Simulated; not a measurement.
**Phonons of LiPd (Pm-3m) against volume**

Does LiPd (Pm-3m) expand much on heating, by its phonons?

Calculated with an electronic-structure code; DFT PBEsol, scalar-relativistic, plane waves, PAW; PAW set soft_1.

## Step 1: Starting point

It takes space group Pm-3m (No. 221, cubic). The conventional cell has a = 2.938 Å, b = 2.938 Å, c = 2.938 Å, α = 90.00°, β = 90.00°, γ = 90.00°. Li has 8 Pd at 2.54 Å nearest. Nearest to Pd lie 8 Li at 2.54 Å. Farther neighbours are not listed.

Structure file:

```cif
data_structure
_symmetry_space_group_name_H-M 'Pm-3m'
_symmetry_Int_Tables_number 221
_cell_length_a 2.9383
_cell_length_b 2.9383
_cell_length_c 2.9383
_cell_angle_alpha 90.000
_cell_angle_beta 90.000
_cell_angle_gamma 90.000
_cell_volume 25.37
loop_
_atom_site_label
_atom_site_type_symbol
_atom_site_symmetry_multiplicity
_atom_site_Wyckoff_symbol
_atom_site_fract_x
_atom_site_fract_y
_atom_site_fract_z
_atom_site_occupancy
Li1 Li 1 a 0.00000 0.00000 0.00000 1
Pd1 Pd 1 b 0.50000 0.50000 0.50000 1
```

## Step 2: Response at finite wavevector

The cell comes from relaxations at this level that are not shown. Stability and thermal properties need the whole zone. Linear response on a 4×4×4 q mesh gives force constants as far as a supercell of that size would.

input.yaml reads:

```yaml
crystal:
  lattice:
    - [2.9382761439, 0.0, 0.0]
    - [0.0, 2.9382761439, 0.0]
    - [0.0, 0.0, 2.9382761439]
  atoms:
    - { symbol: Li, position: [0.0, 0.0, 0.0] }
    - { symbol: Pd, position: [0.5, 0.5, 0.5] }
kpoints:
  mp_grid: { grid: [16, 16, 16] }
hamiltonian:
  xc: pbesol
  pseudopotentials: { kind: paw, paw: { folder: soft_1 }, xc_functional: pbe }
scf:
  occupations: { method: methfessel_paxton, width: 0.2 }
output:
  eigenvalues: true
phonons:
  method: dfpt
  qmesh: [4, 4, 4]
  temperatures: { t_max: 1000, t_step: 50 }
  qpath:
    path:
      - [[0.0, 0.0, 0.0], [0.0, 0.5, 0.0], [0.5, 0.5, 0.0], [0.0, 0.0, 0.0], [0.5, 0.5, 0.5], [0.0, 0.5, 0.0]]
      - [[0.5, 0.5, 0.5], [0.5, 0.5, 0.0]]
    npoints: 10
```

Run with:

```console
$ dft run input.yaml --threads 4 --pin off --max-ram 10240MiB --backend cpu --events-out ev --progress --plain --runs-dir out
```

Numbers of over 12 decimals in the logs are rounded to 6 here.

The program printed:

```text
Engine: dft, aarch64-unknown-linux-gnu
Pseudopotentials: kind: paw
Pseudopotential: Li, paw, valence charge 3, recommended cutoff 420 eV (normal), soft_1/Li.paw
Pseudopotential: Pd, paw, valence charge 18, recommended cutoff 420 eV (normal), soft_1/Pd.paw
Functional definition: PBEsol
  exchange = pbesol_x
  correlation = pbesol_c
Crystal: 2 atoms, lattice volume = 25.368 Å³
Basis set: ecut = 420 eV, 485 PW (Γ), exchange–correlation on 40×40×40 points (8 copies of the dense FFT grid, shifted against one another)
Bands: 15, of which v1, the nominal top of the filled ones, is band 11 counted from 1 (10 counted from 0)
Symmetry: 48 space group operations
k-points: 165 of 4096
Non-local potential: Li, projectors of the file, l = 0: 3, l = 1: 2, l = 2: 1
Non-local potential: Pd, projectors of the file, l = 0: 2, l = 1: 2, l = 2: 2, l = 3: 1
PAW form: soft (Blöchl's): semilocal exchange-correlation on the pseudo side does not see the compensation charge
PAW frozen core: Pd, regenerated for the run's functional, and the local potential with it (the file was generated under x = pbe(κ = 0.804, μ = 0.219515), c = pbe(β = 0.066725))
PAW one-centre angular grid: Li, 110 points (default); XC on 64 Gauss nodes
PAW one-centre angular grid: Pd, 590 points (default); XC on 64 Gauss nodes
Initial density: superposition of atomic densities (chi_scale 0.1, normalization cell, long waves kept (reshape's long-wave potential 0.00 eV rms))
Initial wavefunctions: pseudopotential atomic-orbital guess
Functional: x = pbesol(κ = 0.804, μ = 0.123457), c = pbesol(β = 0.046)
SCF iter   1: F=—  HF=-7113.814323 eV  |F-HF|=—  |Δ(HF+E_count)|=         —  Δρ=2.31e-1  dr2=1.82e1  ethr=3.10e-3  ⟨swp⟩=5.1  Hψ=10894  notcnv=0
preconditioner: auto → none  [metal: Δε(μ)=0.011 eV  Ē_g=9.489 eV  σ=0.200 eV  W_gap=0.05  n_scr=6 (ndim 8)  ℏωp=24.5 eV  f_vac=0.000  D(μ)=1.96/eV (n_scr^D=26)  sad-step TF]
SCF iter   2: F=—  HF=-7111.865490 eV  |F-HF|=—  |Δ(HF+E_count)|=    1.95e0  S|Δr|=    0.00e0  Δρ=1.45e-1  dr2=7.60e0  ethr=3.10e-3  ⟨swp⟩=2.4  Hψ=5440  notcnv=0  defer=34
SCF iter   3: F=—  HF=-7110.449002 eV  |F-HF|=—  |Δ(HF+E_count)|=    1.42e0  S|Δr|=    0.00e0  Δρ=2.47e-2  dr2=1.69e-1  ethr=3.10e-3  ⟨swp⟩=2.8  Hψ=4593  notcnv=0  defer=34
SCF iter   4: F=—  HF=-7110.419526 eV  |F-HF|=—  |Δ(HF+E_count)|=   2.95e-2  S|Δr|=    0.00e0  Δρ=2.61e-3  dr2=1.35e-3  ethr=8.06e-4  ⟨swp⟩=1.7  Hψ=3905  notcnv=0  defer=42
SCF iter   5: F=—  HF=-7110.419340 eV  |F-HF|=—  |Δ(HF+E_count)|=   1.86e-4  S|Δr|=    0.00e0  Δρ=6.52e-4  dr2=5.88e-5  ethr=6.44e-6  ⟨swp⟩=2.3  Hψ=3322  notcnv=0  defer=42
SCF iter   6: F=—  HF=-7110.419320 eV  |F-HF|=—  |Δ(HF+E_count)|=   1.99e-5  S|Δr|=    0.00e0  Δρ=9.77e-5  dr2=9.69e-7  ethr=2.80e-7  ⟨swp⟩=1.4  Hψ=2669  notcnv=0  defer=42
SCF iter   7: F=—  HF=-7110.419322 eV  |F-HF|=—  |Δ(HF+E_count)|=   2.01e-6  S|Δr|=    0.00e0  Δρ=3.83e-6  dr2=3.14e-9  ethr=4.62e-9  ⟨swp⟩=2.7  Hψ=4314  notcnv=0  defer=42
SCF iter   8: F=-7110.419322 eV  HF=-7110.419322 eV  |F-HF|=1.82e-12  |Δ(HF+E_count)|=  4.10e-10  S|Δr|=    0.00e0  Δρ=2.18e-7  dr2=8.53e-12  ethr=1.00e-12  ⟨swp⟩=5.4  Hψ=11459  notcnv=0
SCF 1 converged in 8 iterations: F = -7110.419322 eV  dr2 = 8.53e-12
  greatest PAW one-centre occupation: 1.000 electrons in one spin orbital (limit 2), on the Li atom at site 0 (counted from 0), in its partial waves of l = 0
phonons: the bands overlap, so this run is a metal and interpolates without the dipole-dipole term. If the crystal is really an insulator or semiconductor, its LO-TO splitting is missing
NSCF: frozen V_eff on 165 k-points
WARN: eigensolver did not converge in 2 slots of this pass, the one above among them; of largest residual over every band (k=109): 1 band(s) unlocked (lowest unlocked band 14, counted from 0; max residual 8.72e-5 eV among the unlocked bands, 8.72e-5 eV over every band); of lowest unlocked band (k=109): band 14
NSCF: frozen V_eff on 405 k-points
DFPT response loops at q = (0, 0, 0) (fractional): preconditioner auto → Kerker (q_TF=auto, 2.644 Å⁻¹) (partly filled bands, converged f_vac=0.000); β = 1.00, the filter's whole step (`scf.mixing.beta` (0.50) is not read by the response loops under this deck's `scf.mixing.preconditioner`; to damp them name `kerker` or `kerker_dos`, under which they read `scf.mixing.beta`, and type it under 1.00, their step now; both keys bind the ground state too); Broyden in place of MSR1
NSCF: frozen V_eff on 2592 k-points
DFPT response loops at q = (0, 0, 0.25) (fractional): mixed as the last ones told, above
NSCF: frozen V_eff on 1458 k-points
DFPT response loops at q = (0, 0, -0.5) (fractional): mixed as the last ones told, above
NSCF: frozen V_eff on 4608 k-points
DFPT response loops at q = (0, 0.25, 0.25) (fractional): mixed as the last ones told, above
NSCF: frozen V_eff on 2592 k-points
DFPT response loops at q = (0, 0.25, -0.5) (fractional): mixed as the last ones told, above
NSCF: frozen V_eff on 1458 k-points
DFPT response loops at q = (0, -0.5, -0.5) (fractional): mixed as the last ones told, above
NSCF: frozen V_eff on 4352 k-points
DFPT response loops at q = (0.25, 0.25, 0.25) (fractional): mixed as the last ones told, above
NSCF: frozen V_eff on 4608 k-points
DFPT response loops at q = (0.25, 0.25, -0.5) (fractional): mixed as the last ones told, above
NSCF: frozen V_eff on 2592 k-points
DFPT response loops at q = (0.25, -0.5, -0.5) (fractional): mixed as the last ones told, above
NSCF: frozen V_eff on 810 k-points
DFPT response loops at q = (-0.5, -0.5, -0.5) (fractional): mixed as the last ones told, above
SCF converged after 8 iterations
Stability not checked: this state was not tested for a lower state beside it, because cold or Methfessel-Paxton smearing, or corrected tetrahedra, fill the levels in a way that the test cannot read (fill_not_monotonic; see scf.lower_state_search)
Free energy (F): -7110.419322 eV
Harris-Foulkes:  -7110.419322 eV  (|F-HF|=1.82e-12)
Internal energy: -7110.419889 eV  (E = F + TS)
E sigma→0 (E₀):  -7110.419463 eV
Entropy (-TS):   0.000567 eV (0.284 meV/atom)
Fermi energy:    12.273432 eV
--- Per-component energies (eV) ---
  E_band       = -317.026415
  E_kinetic    = 469.340241
  E_local      = -2472.548780  (includes V_loc(G=0)·N_el)
  E_nonlocal   = 353.585081
  E_hartree    = 982.602413
  E_xc         = -147.194033
  E_vxc        = -187.089776  (∫ρ·V_xc dr)
  E_paw        = -3769.139174  (= ΣΔE_a)
  E_vpaw       = -445.518534  (= ΣTr[D̂ρ^β])
  E_aug_tail   = 0.000489  (compensation charges beyond the density's cutoff)
  E_ewald      = -2527.368651
  E_core_change = 0.302525  (= ΣΔE_core)
  E_smearing   = 0.000567  (= −TS)
  E_closure    = -0.000000  (closes the sum)
  Σ components = -7110.419322   (vs F -7110.419322, Δ=0.00e0)
--- Band table (eV; the first three rows and the last of 165) ---
  k-point 0: bands = [... 7 lower, 8.7728, 11.4901, 11.4901, 11.4901, 21.3814, 21.3814, 21.3814, 27.6152]
  k-point 1: bands = [... 7 lower, 8.8130, 11.4414, 11.4414, 11.4939, 21.0134, 21.5054, 21.5054, 27.5337]
  k-point 2: bands = [... 7 lower, 8.9428, 11.3069, 11.3069, 11.5047, 20.1182, 21.8662, 21.8662, 27.3029]
  k-point 164: bands = [... 7 lower, 8.6069, 12.3395, 12.3395, 19.0246, 19.0246, 19.0246, 21.8809, 21.8809]
--- Phonons (Γ-DFPT): 2 representative perturbations + reference (Σ response iterations 7) ---
  ASR residual: 3.998e-5 → 0.000e0 eV/Å²; symmetrization residual: 1.007e-8 eV/Å²
  ASR residual per site (eV/Å²): 2.44e-5 4.00e-5
  Γ frequencies (cm⁻¹): 0.00 0.00 0.00 393.26 393.26 393.26
--- Phonons (arbitrary-q DFPT): 10 irreducible q on the 4×4×4 mesh ---
  q = [0.0000, 0.0000, 0.0000] (star 1, of the zone-centre solve; hermiticity 5.44e-9, symmetrization 3.92e-12): -0.00 0.00 0.00 393.26 393.26 393.26
  q = [0.0000, 0.0000, 0.2500] (star 6, 4 solved perturbations in 4032 linear systems a pass and spin channel, the states on 1296 of 4096 k-point pairs; hermiticity 6.17e-8, symmetrization 4.09e-13): 68.37 68.37 92.57 385.11 385.11 428.80
  q = [0.0000, 0.0000, -0.5000] (star 3, 4 solved perturbations in 2268 linear systems a pass and spin channel, the states on 729 of 4096 k-point pairs; hermiticity 9.10e-8, symmetrization 7.81e-8): 100.52 100.52 129.38 374.25 374.25 456.78
  q = [0.0000, 0.2500, 0.2500] (star 12, 4 solved perturbations in 7056 linear systems a pass and spin channel, the states on 2304 of 4096 k-point pairs; hermiticity 7.59e-8, symmetrization 3.50e-13): 54.46 86.62 116.43 379.92 413.53 415.58
  q = [0.0000, 0.2500, -0.5000] (star 12, 6 solved perturbations on 1296 of 4096 k-point pairs; hermiticity 7.41e-8, symmetrization 1.49e-8): 97.45 103.45 105.10 373.78 403.79 440.18
  q = [0.0000, -0.5000, -0.5000] (star 3, 4 solved perturbations in 2268 linear systems a pass and spin channel, the states on 729 of 4096 k-point pairs; hermiticity 4.15e-8, symmetrization 1.43e-12): 85.27 85.27 104.64 374.29 430.46 430.46
  q = [0.2500, 0.2500, 0.2500] (star 8, 2 solved perturbations on 2176 of 4096 k-point pairs; hermiticity 8.74e-8, symmetrization 1.77e-12): 89.06 89.06 109.97 407.87 407.87 408.46
  q = [0.2500, 0.2500, -0.5000] (star 12, 4 solved perturbations in 7056 linear systems a pass and spin channel, the states on 2304 of 4096 k-point pairs; hermiticity 2.31e-8, symmetrization 1.22e-8): 94.88 104.31 121.96 395.97 405.37 433.91
  q = [0.2500, -0.5000, -0.5000] (star 6, 4 solved perturbations in 4032 linear systems a pass and spin channel, the states on 1296 of 4096 k-point pairs; hermiticity 1.44e-8, symmetrization 3.29e-9): 111.11 111.11 127.54 403.41 427.85 427.85
  q = [-0.5000, -0.5000, -0.5000] (star 1, 2 solved perturbations on 405 of 4096 k-point pairs; hermiticity 1.28e-9, symmetrization 6.41e-10): 140.80 140.80 140.80 429.43 429.43 429.43
  sum rule: each row above includes the acoustic sum rule's correction from the zone centre's row sums; it moved no ω² by more than (0.98 cm⁻¹)²
  mesh force constants: q→R imaginary residual 2.96e-18; ASR residual 3.998e-5 → 0.000e0 eV/Å²; symmetrization residual 7.105e-15 eV/Å²
  interpolated dispersion: 62 rows × 6 modes
  density of states and harmonic sums: on the 24×24×24 q-mesh, interpolated from the force constants of a 4×4×4 supercell (no non-analytic term)
  largest difference from the sums on the solved wave vectors: F 1.35e-2 eV, S 1.76e-5 and C_V 4.02e-6 eV/K
  zero-point energy: 0.093930 eV/cell   skipped modes (ω ≤ 0): 3   left out of the sums: 3.62e-5 of the cell's modes: C_V's classical limit lies that fraction below 3 k_B per atom; for a crystal, a wire or a layer, F and S can be off by more, and a phonons.interpolated_qmesh denser along its periods is the remedy for the sampling
```

It took 4 min on 4 threads of Arm Neoverse V2, shared host; peak memory 2 GiB.

Numbers from this step:

- volume per atom: 12.68 Å³
- gap on the k-mesh: 0 eV
- sum-rule residual before enforcement: 4.00e-5 eV/Å²
- lowest frequency on the path: 0 cm⁻¹
- point group: m-3m
- highest frequency on the path or at a solved wavevector: 456.8 cm⁻¹
- mean frequency: 252.5 cm⁻¹
- Debye temperature (second moment): 552 K
- logarithmic mean frequency: 196.2 cm⁻¹
- highest optical mode at the zone centre (no LO-TO term): 393.3 cm⁻¹
- lowest optical zone-centre mode: 393.3 cm⁻¹
- lowest mode on the q mesh (acoustic modes at Γ apart): 54.46 cm⁻¹
- zero-point energy per atom: 46.96 meV
- heat capacity at 300 K: 21.39 J/(mol atoms K)
- vibrational entropy at 300 K: 28.40 J/(mol atoms K)
- edges of the widest gap between branches, on path and mesh: 140.8, 373.8 cm⁻¹

Frequencies (cm⁻¹) solved at each irreducible wavevector; negative means imaginary. Frequencies by wavevector, by row:

```
q in reciprocal lattice units  star  mode 1  mode 2  mode 3  mode 4  mode 5  mode 6
                        0 0 0     1       0       0       0   393.3   393.3   393.3
                     0 0 0.25     6    68.4    68.4    92.6   385.1   385.1   428.8
                     0 0 -0.5     3   100.5   100.5   129.4   374.2   374.2   456.8
                  0 0.25 0.25    12    54.5    86.6   116.4   379.9   413.5   415.6
                  0 0.25 -0.5    12    97.5   103.5   105.1   373.8   403.8   440.2
                  0 -0.5 -0.5     3    85.3    85.3   104.6   374.3   430.5   430.5
               0.25 0.25 0.25     8    89.1    89.1     110   407.9   407.9   408.5
               0.25 0.25 -0.5    12    94.9   104.3     122     396   405.4   433.9
               0.25 -0.5 -0.5     6   111.1   111.1   127.5   403.4   427.9   427.9
               -0.5 -0.5 -0.5     1   140.8   140.8   140.8   429.4   429.4   429.4
```

Symmetry leaves 10 wavevectors to solve. The lowest mode among them, the acoustic zeros apart, lies at q = (0, 0.25, 0.25) and is real, 54.5 cm⁻¹.

## Step 3: Relaxing at another volume, volume ratio 0.97

The volume is scaled by 0.97 and held; symmetry leaves nothing to relax, so this is a single point. The modes can then be followed against volume.

input.yaml, the sections that differ from step 2:

```yaml
crystal:
  lattice:
    - [2.9085945575, 0.0, 0.0]
    - [0.0, 2.9085945575, 0.0]
    - [0.0, 0.0, 2.9085945575]
  atoms:
    - { symbol: Li, position: [0.0, 0.0, 0.0] }
    - { symbol: Pd, position: [0.5, 0.5, 0.5] }
output:
  forces: true
  stress: true
  eigenvalues: true
# kpoints, hamiltonian, scf: as in step 2
# phonons: removed
```

The program printed:

```text
[...]
Crystal: 2 atoms, lattice volume = 24.606 Å³
Basis set: ecut = 420 eV, 461 PW (Γ), exchange–correlation on 40×40×40 points (8 copies of the dense FFT grid, shifted against one another)
Bands: 15, of which v1, the nominal top of the filled ones, is band 11 counted from 1 (10 counted from 0)
Symmetry: 48 space group operations
[...]
k-points: 165 of 4096
[...]
--- Band table (eV; the first three rows and the last of 165) ---
  k-point 0: bands = [... 7 lower, 9.1447, 11.9966, 11.9966, 11.9966, 22.0253, 22.0253, 22.0253, 28.4171]
  k-point 1: bands = [... 7 lower, 9.1869, 11.9451, 11.9451, 12.0006, 21.6583, 22.1534, 22.1534, 28.3259]
  k-point 2: bands = [... 7 lower, 9.3239, 11.8031, 11.8031, 12.0120, 20.7626, 22.5258, 22.5258, 28.0689]
  k-point 164: bands = [... 7 lower, 8.9710, 12.8874, 12.8874, 19.6693, 19.6693, 19.6693, 22.6074, 22.6074]
[key lines of the parts left out:]
SCF converged after 7 iterations
Free energy (F): -7110.412866 eV
Fermi energy:    12.801634 eV
P = ⅓ Tr σ = 2.8036 GPa (28.036 kbar)
```

Run time: 0.82 s. Hardware: 4 threads; peak memory 0.33 GiB; 2.6 s of CPU time.

Numbers from this step:

```yaml
pressure: 2.804 GPa
volume_per_atom: 12.30 Å³
```

The run ends at a pressure of 2.80 GPa.

## Step 4: Phonons at the other volume, volume ratio 0.97

The phonons are repeated at this volume on the same k and q meshes.

Changes to input.yaml since step 3:

```diff
@@ -16,4 +16,11 @@
 output:
-  forces: true
-  stress: true
   eigenvalues: true
+phonons:
+  method: dfpt
+  qmesh: [4, 4, 4]
+  temperatures: { t_max: 1000, t_step: 50 }
+  qpath:
+    path:
+      - [[0.0, 0.0, 0.0], [0.0, 0.5, 0.0], [0.5, 0.5, 0.0], [0.0, 0.0, 0.0], [0.5, 0.5, 0.5], [0.0, 0.5, 0.0]]
+      - [[0.5, 0.5, 0.5], [0.5, 0.5, 0.0]]
+    npoints: 10
```

The program printed:

```text
[...]
Crystal: 2 atoms, lattice volume = 24.606 Å³
Basis set: ecut = 420 eV, 461 PW (Γ), exchange–correlation on 40×40×40 points (8 copies of the dense FFT grid, shifted against one another)
Bands: 15, of which v1, the nominal top of the filled ones, is band 11 counted from 1 (10 counted from 0)
Symmetry: 48 space group operations
k-points: 165 of 4096
[...]
SCF iter   1: F=—  HF=-7113.792056 eV  |F-HF|=—  |Δ(HF+E_count)|=         —  Δρ=2.33e-1  dr2=1.78e1  ethr=3.10e-3  ⟨swp⟩=5.1  Hψ=10858  notcnv=0
[...]
SCF iter   8: F=-7110.412866 eV  HF=-7110.412866 eV  |F-HF|=9.09e-13  |Δ(HF+E_count)|=  5.18e-10  S|Δr|=    0.00e0  Δρ=2.10e-7  dr2=5.31e-12  ethr=1.00e-12  ⟨swp⟩=5.3  Hψ=11525  notcnv=0
SCF 1 converged in 8 iterations: F = -7110.412866 eV  dr2 = 5.31e-12
[...]
NSCF: frozen V_eff on 165 k-points
[...]
SCF converged after 8 iterations
[...]
Free energy (F): -7110.412866 eV
[...]
Internal energy: -7110.413432 eV  (E = F + TS)
E sigma→0 (E₀):  -7110.413008 eV
Entropy (-TS):   0.000566 eV (0.283 meV/atom)
Fermi energy:    12.801611 eV
[...]
--- Band table (eV; the first three rows and the last of 165) ---
  k-point 0: bands = [... 7 lower, 9.1447, 11.9965, 11.9965, 11.9965, 22.0253, 22.0253, 22.0253, 28.4171]
  k-point 1: bands = [... 7 lower, 9.1869, 11.9451, 11.9451, 12.0005, 21.6583, 22.1534, 22.1534, 28.3259]
  k-point 2: bands = [... 7 lower, 9.3238, 11.8030, 11.8030, 12.0119, 20.7626, 22.5258, 22.5258, 28.0689]
  k-point 164: bands = [... 7 lower, 8.9710, 12.8873, 12.8873, 19.6693, 19.6693, 19.6693, 22.6074, 22.6074]
[...]
ASR residual: 5.093e-5 → 0.000e0 eV/Å²; symmetrization residual: 5.661e-9 eV/Å²
  ASR residual per site (eV/Å²): 2.69e-5 5.09e-5
  Γ frequencies (cm⁻¹): 0.00 0.00 0.00 410.05 410.05 410.05
--- Phonons (arbitrary-q DFPT): 10 irreducible q on the 4×4×4 mesh ---
[...]
interpolated dispersion: 62 rows × 6 modes
[...]
```

It took 3.9 min on 4 threads; peak memory 2 GiB.

Numbers from this step:

- sum-rule residual before enforcement: 5.09e-5 eV/Å²
- highest frequency on the path or at a solved wavevector: 474.1 cm⁻¹
- mean frequency: 264.1 cm⁻¹
- Debye temperature (second moment): 575 K
- logarithmic mean frequency: 206.6 cm⁻¹
- highest optical mode at the zone centre (no LO-TO term): 410.1 cm⁻¹
- lowest optical zone-centre mode: 410.1 cm⁻¹
- lowest mode on the q mesh (acoustic modes at Γ apart): 60.92 cm⁻¹
- zero-point energy per atom: 49.11 meV
- heat capacity at 300 K: 21.14 J/(mol atoms K)
- vibrational entropy at 300 K: 27.27 J/(mol atoms K)
- edges of the widest gap between branches, on path and mesh: 151.1, 389.1 cm⁻¹

Frequencies (cm⁻¹) solved at each irreducible wavevector; negative means imaginary. Frequencies by wavevector, by row:

```
q in reciprocal lattice units  star  mode 1  mode 2  mode 3  mode 4  mode 5  mode 6
                        0 0 0     1       0       0       0   410.1   410.1   410.1
                     0 0 0.25     6    70.5    70.5   100.8   401.1   401.1     446
                     0 0 -0.5     3   103.7   103.7   140.8   389.3   389.3   474.1
                  0 0.25 0.25    12    60.9    89.1   124.4   395.6   431.3   431.9
                  0 0.25 -0.5    12   103.5   106.3     115   389.1   420.6   458.1
                  0 -0.5 -0.5     3    93.8    93.8     107   389.9   449.1   449.1
               0.25 0.25 0.25     8    95.6    95.6   116.7   424.6   424.6   425.3
               0.25 0.25 -0.5    12   100.2   113.8   129.4   411.1   422.7   451.4
               0.25 -0.5 -0.5     6     120     120   134.7   419.1   445.1   445.1
               -0.5 -0.5 -0.5     1   151.1   151.1   151.1   445.2   445.2   445.2
```

The highest optical mode at the zone centre (no LO-TO term) is 410.1 cm⁻¹, +16.8 cm⁻¹ against the base run.

(Continued in part 2 of 2.)

[Logs are printed without paths, hosts, clocks, repeated set-up lines and the standing remarks that a program may print on its own settings, such as how far it seeks lower states.]

[Hosts, paths, dates, database ids (printed as entryN), source tags and the programs' standing remarks are cut or masked in the printed files.]
